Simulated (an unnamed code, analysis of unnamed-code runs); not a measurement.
# Charge state 0 of V_H in MgH2 (P4_2/mnm), part 2 of 2

How does the lattice of MgH2 (P4_2/mnm) respond to V_H at charge 0, and which states lie at the filling edge? The model is a cell of 216 host atoms with 1 H taken out.

unnamed code; plane-wave PAW DFT, PBEsol; relaxation and single points of a defect supercell.

So far: Set-up; Relaxing the atoms, PBEsol.

## 3. Levels and charges at this geometry

Level of this step: plane-wave PAW DFT, PBEsol; single point of a neutral defect supercell on the structure relaxed with PBEsol (unnamed code).

This run also reports how far each state near the gap is spread, and the spin density at the nuclei.

Input file q0_M1.point/input.yaml:

```yaml
crystal:
  checkpoint: "../q0_M1.relax_smeared.run"
  host: checkpoint
basis:
  ecutwfc: 420
  xc_grid: 2
hamiltonian:
  xc: pbesol
kpoints:
  mp_grid: { grid: [1, 1, 1] }
magnetization:
  spin_polarized: true
  initial_magnetization: 1
  spin_locking: { lock_magnetization: hard }
scf:
  occupations: { method: fermi_dirac, width: 0.01 }
  max_iter: 100
output:
  forces: true
  eigenvalues: true
  charged_corrections:
    epsilon: [4.16, 4.16, 4.21]
    static_epsilon: [11.89, 11.89, 8.5]
    defect_position: [0.315181, 0.518152, 0.625]
  eigenstates: { localisation: true }
  populations: true
  efg: {}
  band_densities: [{ bands: [v1, v1] }, { bands: [c1, c1] }]
  write_density: true
  write_potential: true
  volumetric_format: npy
  elf: true
checkpoint:
  read: "../q0_M1.relax_smeared.run"
  write: "../q0_M1.point.run"
  compress: false
  write_wavefunctions: false
  write_every: 100000
```

Command:

```bash
$ dft run input.yaml --threads 4 --pin off --max-ram 15073MiB --backend cpu --events-out ev --progress --plain --runs-dir out
```

Numbers of over 12 decimals in the logs are rounded to 6 here.

Log:

```text
[...]
crystal.checkpoint: the structure is that of <dir>, a `relax` run, at its step 5: its result, under pbesol at a charge of 0 e; 215 atoms read, 0 with a starting moment; crystal.structure_sha256 for this input is
[...]
Crystal: 215 atoms, lattice volume = 2170.466 Å³
Basis set: ecut = 420 eV, 42383 PW (Γ), exchange–correlation on 240×240×180 points (8 copies of the dense FFT grid, shifted against one another)
Bands: 647, of which v1, the nominal top of the filled ones, is band 432 counted from 1 (431 counted from 0)
Symmetry: 1 space group operations
[...]
k-points: 1
[...]
Starting moments: Σ|m| = 1 μB on 215 of 215 sites; this step starts from the density that it was given
[...]
SCF iter   1: F=—  HF=-139942.825500 eV  |F-HF|=—  |Δ(HF+E_count)|=         —  Δρ=5.64e-7 (↑5.61e-7 ↓5.64e-7)  dr2=2.06e-8  dr2_m=7.74e-11  M=1.000 μB ∫|m|=1.046 μB  β_m=0.30  ethr=7.55e-12  ⟨swp⟩=5.0  Hψ=3020  notcnv=0
[...]
SCF iter   2: F=-139942.825500 eV  HF=-139942.825500 eV  |F-HF|=7.63e-9  |Δ(HF+E_count)|=   5.01e-9  Δρ=4.15e-7 (↑4.13e-7 ↓4.15e-7)  dr2=1.16e-8  dr2_m=4.77e-11  M=1.000 μB ∫|m|=1.046 μB  ethr=2.39e-12  ⟨swp⟩=5.5  Hψ=4179  notcnv=0
SCF 1 converged in 2 iterations: F = -139942.825500 eV  dr2 = 1.16e-8
[...]
SCF converged after 2 iterations
Magnetization: 1.0000 μB (432.0000 up, 431.0000 down)
Absolute magnetization: 1.0453 μB (∫|ρ↑−ρ↓|, with the PAW one-centre terms)
[...]
Per-site moments (μB) at R_I (Å): [(8.701873758863066e-5, 0.794881), (1.7191967886305803e-5, 0.794847), (1.2509796519783819e-5, 0.794995), [... 212 left out ...]
Free energy (F): -139942.825500 eV
[...]
Internal energy: -139942.825500 eV  (E = F + TS)
E sigma→0 (E₀):  -139942.825500 eV
Fermi energy:    4.713295 (↑ 4.908174, ↓ 3.619014) eV
[...]
--- Forces (eV/Å), atoms counted from 1 ---
  atom   1  Mg     0.00045196    -0.00065036    -0.00271319
  atom   2  Mg    -0.00056085    -0.00067408    -0.00120492
  [... 37 atoms left out ...]
  atom  40  Mg     0.00121532     0.00020920    -0.00232469
  [... 4 atoms left out ...]
  atom  45  H     -0.00273318    -0.00137244    -0.00050502
  [... 1 atom left out ...]
  atom  47  H     -0.00526185     0.00519902     0.00054602
  [... 57 atoms left out ...]
  atom 105  H      0.00248998    -0.00107835    -0.00551548
  [... 2 atoms left out ...]
  atom 108  Mg    -0.00088963     0.00174093     0.00012281
  [... 3 atoms left out ...]
  atom 112  H     -0.00042587    -0.00175958     0.00424140
  atom 113  H      0.00031412    -0.00260552     0.00045587
  [... 2 atoms left out ...]
  atom 116  H      0.00208408    -0.00042323    -0.00161607
  [... 17 atoms left out ...]
  atom 134  Mg     0.00176724    -0.00011580     0.00292788
  [... 5 atoms left out ...]
  atom 140  H     -0.00298569    -0.00148714    -0.00596715
  [... 75 atoms left out ...]
  max |Σ_I F_I| component: 2.41e-5 eV/Å
--- PAW observables at the nuclei: V_zz in 10²¹ V/m², potentials from the cell's mean, atoms counted from 1 ---
  [... 78 lines on atoms farther from the defect left out ...]
  atom  40  Mg V_zz =    +0.921828   η = 0.1315   by run symmetry: allowed
            electrostatic potential = -1096.985684 V   contact ρ = 7763.205800 e/Å³   contact ρ_s (e/Å³): all electrons +0.793084, valence +0.787863
  [... 8 lines on atoms farther from the defect left out ...]
  atom  45  H  V_zz =    -0.543315   η = 0.6067   by run symmetry: allowed
[...]
atom  47  H  V_zz =    -0.521271   η = 0.3891   by run symmetry: allowed
[...]
atom 105  H  V_zz =    -0.549324   η = 0.6132   by run symmetry: allowed
[...]
atom 108  Mg V_zz =    -0.833364   η = 0.3950   by run symmetry: allowed
[...]
atom 112  H  V_zz =    -0.549124   η = 0.6130   by run symmetry: allowed
[...]
atom 113  H  V_zz =    -0.550102   η = 0.6120   by run symmetry: allowed
[...]
atom 116  H  V_zz =    -0.550045   η = 0.6117   by run symmetry: allowed
[...]
atom 134  Mg V_zz =    +0.921730   η = 0.1297   by run symmetry: allowed
[...]
atom 140  H  V_zz =    -0.544503   η = 0.6060   by run symmetry: allowed
[...]
--- Band table (eV) ---
[...]
--- Löwdin populations: 215 sites ---
  site symbol       q [e]    m [muB]
     0     Mg      8.5609     0.0003
     1     Mg      8.5611     0.0003
  [... 37 atoms left out ...]
    39     Mg      8.6815     0.1307
  [... 4 atoms left out ...]
    44      H      1.6714     0.0119
  [... 1 atom left out ...]
    46      H      1.6688     0.0361
  [... 57 atoms left out ...]
   104      H      1.6722     0.0117
  [... 2 atoms left out ...]
   107     Mg      8.6987     0.1641
  [... 3 atoms left out ...]
   111      H      1.6722     0.0117
   112      H      1.6724     0.0108
  [... 2 atoms left out ...]
   115      H      1.6723     0.0108
  [... 17 atoms left out ...]
   133     Mg      8.6818     0.1310
  [... 5 atoms left out ...]
   139      H      1.6715     0.0112
  [... 75 atoms left out ...]
  spilling = 0.007468 (of n_electrons = 863.000000)
--- Band densities, each state counted as filled ---
  window                                       electrons  max residual (eV)  cut levels
  bands: [v1, v1]                    1.000000 + 1.000000             5.4e-5           0
  bands: [c1, c1]                    1.000000 + 1.000000             6.6e-6           0
```

Run time: 75 s. Hardware: 4 threads of Arm Neoverse V2, shared host; peak memory 6.3 GiB; 4.9 min of CPU time.

States next to the filling edge at the first k-point, on the run's own zero (eigenstates.tsv). The participation number counts the atoms that a state is spread over, of 215; bands count from 0.

```
spin  band  energy (eV)  occupation  participation  largest share on  share
down   425        1.691        1.00           78.1               H93   0.03
down   426        1.692        1.00           73.2               H21   0.03
down   427        1.915        1.00           69.3               H32   0.05
down   428        1.968        1.00           75.2               H35   0.02
down   429        1.970        1.00           74.9              H118   0.03
down   430        1.971        1.00           75.2               H90   0.02
down   431        5.257        0.00           17.2             Mg108   0.13
down   432        5.667        0.00          170.9              Mg75   0.01
down   433        5.673        0.00          166.7             Mg108   0.02
down   434        5.871        0.00          195.2              H128   0.01
down   435        5.873        0.00          194.2              H211   0.01
  up   426        1.687        1.00           72.9              H172   0.03
  up   427        1.907        1.00           68.4               H32   0.05
  up   428        1.965        1.00           74.9              H203   0.03
  up   429        1.966        1.00           75.3              H142   0.02
  up   430        1.968        1.00           75.1               H78   0.02
  up   431        4.169        1.00           12.2             Mg108   0.17
  up   432        5.653        0.00          170.6             Mg134   0.01
  up   433        5.655        0.00          170.2             Mg108   0.01
  up   434        5.857        0.00          199.9               H42   0.01
  up   435        5.858        0.00          199.8              H105   0.01
  up   436        6.149        0.00          160.6              Mg26   0.01
```

Under PBEsol at the zone centre alone, the highest filled state is spin up, spread over 12 of 215 atoms, and the lowest empty one, 1.09 eV above it, is spin down, spread over 17 of 215 atoms.

Löwdin populations of the atoms near the centre, and their excess over far atoms of the same element, which can also hold differences between inequivalent host sites (the log counts sites from 0):

```
 atom  distance from the centre (Å)  electrons  excess
Mg108                          1.91      8.699   0.136
 Mg40                          1.96      8.682   0.119
Mg134                          1.96      8.682   0.120
  H47                          2.45      1.669  -0.007
 H113                          2.72      1.672  -0.004
 H112                          2.72      1.672  -0.004
 H116                          2.73      1.672  -0.004
  H45                          2.73      1.671  -0.005
```

The atoms' spheres hold 0.18 of the 1 μB, none over 0.02 μB.

Contact couplings A = (2/3) μ0 ge μB gN μN ρs / (2S h), for each element's most abundant magnetic isotope:

```
 atom  isotope  distance from the centre (Å)  contact spin density (e/Å³)  A (MHz)
Mg108     25Mg                          1.91                        0.904    -36.7
Mg134     25Mg                          1.96                        0.795    -32.3
 Mg40     25Mg                          1.96                        0.793    -32.2
  H47       1H                          2.45                       0.0409     27.1
 H105       1H                          2.73                       0.0221     14.7
 H112       1H                          2.72                       0.0221     14.7
 H124       1H                          2.73                       0.0213     14.1
  H45       1H                          2.73                       0.0213     14.1
 H113       1H                          2.72                       0.0195     12.9
 H116       1H                          2.73                       0.0195     12.9
```

Spin density in the ab plane at fractional z = 0.625, through the centre, with atoms of Mg and H within 0.45 Å of it.

Ten even steps from '0' (-0.001 e/Å³) to '9' (0.080 e/Å³), each cell a mean:
```
00000000000000000000000000000000000000000000
00000000000000000000000000000000000000000000
00000000000000000000000000000000000000000000
00000000000000000000000000000000000000000000
00000000000000000000000000000000000000000000
00000000000000000000000000000000000000000000
00000000000000000000000000000000000000000000
00000112100000000000000000000000000000000000
00000011100000000000000000000000000000000000
00000000001244321000000000000000000000000000
00000000013688763100000000000000000000000000
00000000013589986410000000000000000000000000
00000010001246786410000000000000000000000000
00000000000012332000000000000000000000000000
00000000000000000000000000000000000000000000
00000000000000000000000000000000000000000000
00000000000000000000000000000000000000000000
00000000000000000000000000000000000000000000
00000000000000000000000000000000000000000000
00000000000000000000000000000000000000000000
00000000000000000000000000000000000000000000
00000000000000000000000000000000000000000000
00000000000000000000000000000000000000000000
00000000000000000000000000000000000000000000
```
Columns run along a (16.2 Å), rows up along b (16.2 Å). Atoms in or near the plane, at fractional coordinates: Mg at (0.08, 0.08), H at (0.17, 0.17), H at (0.32, 0.18), H at (0.00, 0.00), H at (0.18, 0.31), Mg at (0.08, 0.42), H at (0.17, 0.50), H at (0.00, 0.33), H at (0.19, 0.65), Mg at (0.08, 0.75), H at (0.17, 0.83), H at (0.32, 0.85), H at (0.00, 0.67), H at (0.19, 0.98) and more.

ELF in the ab plane at fractional z = 0.625, through the centre, with atoms of Mg and H within 0.45 Å of it. It is the smooth field of the valence electrons, not physical close to the nuclei.

Ten even steps from '0' (0.39 × 1e-1) to '9' (9.98 × 1e-1), each cell a mean:
```
99940399998203799820599997104899611799994015
22200025775211122100036774211122100146763111
74001453101489862003542001699851014541003799
99315999730499997118999611799995039998402899
84101699982147872003799961168851014999940378
10333225641001101323136530001102322146510001
74123202210037873223113200158851223013100268
99720169984139999610389972169999401599961289
99940389998303799820599997104899611799994015
22200025787521233200036774211122100146763111
74001443102578763103542001699851014541003799
99315999731489996338999611799995039998402899
84101699983247741113799961268851014999940378
10333125641002301323135520001102322146510001
74123202210048873223113200158851222013100268
99720279984149999610489972169999401599961289
99940399998203799820599996104899611799994016
22200025775211122100136774211122100146763111
74001453101489862003542001699851014541003799
99315999730499997118999611799995039998402899
84101699982147872003899961268851014999940378
10333225641001101323136530001102322146510001
74123202210037873223113200158851222013100268
99720279984149999610389972169999401599961289
```
Columns run along a (16.2 Å), rows up along b (16.2 Å). Atoms in or near the plane, at fractional coordinates: Mg at (0.08, 0.08), H at (0.17, 0.17), H at (0.32, 0.18), H at (0.00, 0.00), H at (0.18, 0.31), Mg at (0.08, 0.42), H at (0.17, 0.50), H at (0.00, 0.33), H at (0.19, 0.65), Mg at (0.08, 0.75), H at (0.17, 0.83), H at (0.32, 0.85), H at (0.00, 0.67), H at (0.19, 0.98) and more.

Electrostatic potential energy in the ab plane at fractional z = 0.625, through the centre, with atoms of Mg and H within 0.45 Å of it. With pseudopotentials it is smooth inside the atoms' cores, unlike the true potential.

Ten even steps from '0' (-49 eV) to '9' (8 eV), each cell a mean:
```
89999996379988989999995389989989999983599889
99999999999998999999999999999999999999999989
99999999889998899999999889998999999999889988
79999987899994389999978999983499999878999962
88778876899999988778877999999887778868999999
97200489999999986101689999999984003799999999
98621379999999998411589999999987312689999999
57988888899999758988887899999659888887999998
89999996269988989999995389989989999983599889
99999999999999999999999999999999999999999989
99999999989999999999999889998999999999889988
79999987999999999999978999983499999878999962
88778876899999998778877999999887778868999999
97200489999999985001689999999984003799999999
98621379999999998422589999999987312689999999
57988888899999758988887899999659888887999998
89999996379988989999995389989989999983599889
99999999999998999999999999999999999999999989
99999999889998899999999889998999999999889988
79999987999994389999978999983499999878999962
88778876899999988778877999999887778868999999
97200489999999986001689999999984003799999999
98621379999999998411589999999987312689999999
57988888899999758988887899999659888887999998
```
Columns run along a (16.2 Å; values clipped at the 3rd and 97th percentile), rows up along b (16.2 Å). Atoms in or near the plane, at fractional coordinates: Mg at (0.08, 0.08), H at (0.17, 0.17), H at (0.32, 0.18), H at (0.00, 0.00), H at (0.18, 0.31), Mg at (0.08, 0.42), H at (0.17, 0.50), H at (0.00, 0.33), H at (0.19, 0.65), Mg at (0.08, 0.75), H at (0.17, 0.83), H at (0.32, 0.85), H at (0.00, 0.67), H at (0.19, 0.98) and more.

From the caveats of place-levels on the PBEsol run of this state at the zone centre alone, each cut to its opening words:

- charge 0 (1 μB): its only k-point is the zone centre, where a defect's energies can be off by tenths of an eV or more
- charge 0 (1 μB): flagged: stability check not made

## 4. What came out

```json
{"charge": "0", "total moment": "1.00 μB, locked in the input", "energy gained in the first finished relaxation of this state as set up": "1.29 eV, from the randomly displaced start", "largest displacement from the ideal sites": "0.03 Å", "atoms nearest to the centre": "Mg 1.91, Mg 1.96, Mg 1.96, H 2.45, H 2.72, H 2.72, H 2.73, H 2.73, H 2.73, H 2.73, H 2.73, H 2.74 Å", "highest filled state at the first k-point": "spin up, spread over 12 of 215 atoms", "lowest empty state at the first k-point": "1.09 eV above it, spin down, spread over 17 of 215 atoms", "largest contact hyperfine coupling": "-37 MHz (25Mg, Mg108)"}
```

**Reading.** At charge 0 the cell relaxes by 1.29 eV from its start (a figure that depends in part on that start) in its first finished relaxation; after the last one (PBEsol) atoms stand up to 0.03 Å from the ideal sites; at the first k-point the highest filled state is spread over 12 of 215 atoms and the lowest empty one lies 1.09 eV above it. place-levels (PBEsol) holds charge 0 at 1 μB, and puts (+1/0) at 2.46 eV above the valence top, with a gap of 3.47 eV. The energy fell by 1.291 eV from the randomly displaced start; against the sites as typed, H47 ends farthest off, by 0.03 Å, once the mean shift is taken out. Keep in mind: PBEsol makes the gap too small and tends to spread out bound carriers.

[Logs are printed without paths, hosts, clocks, repeated set-up lines and the standing remarks that a program may print on its own settings, such as how far it seeks lower states.]

[Hosts, paths, dates, database ids (printed as entryN), source tags and the programs' standing remarks are cut or masked in the printed files.]

[A defect's name tells the site on which it was built; relaxed atoms can leave that site.]

[For some hosts the program warned that the k-mesh of the response run may be too coarse for force constants and the static dielectric constant; such warnings are not shown here.]
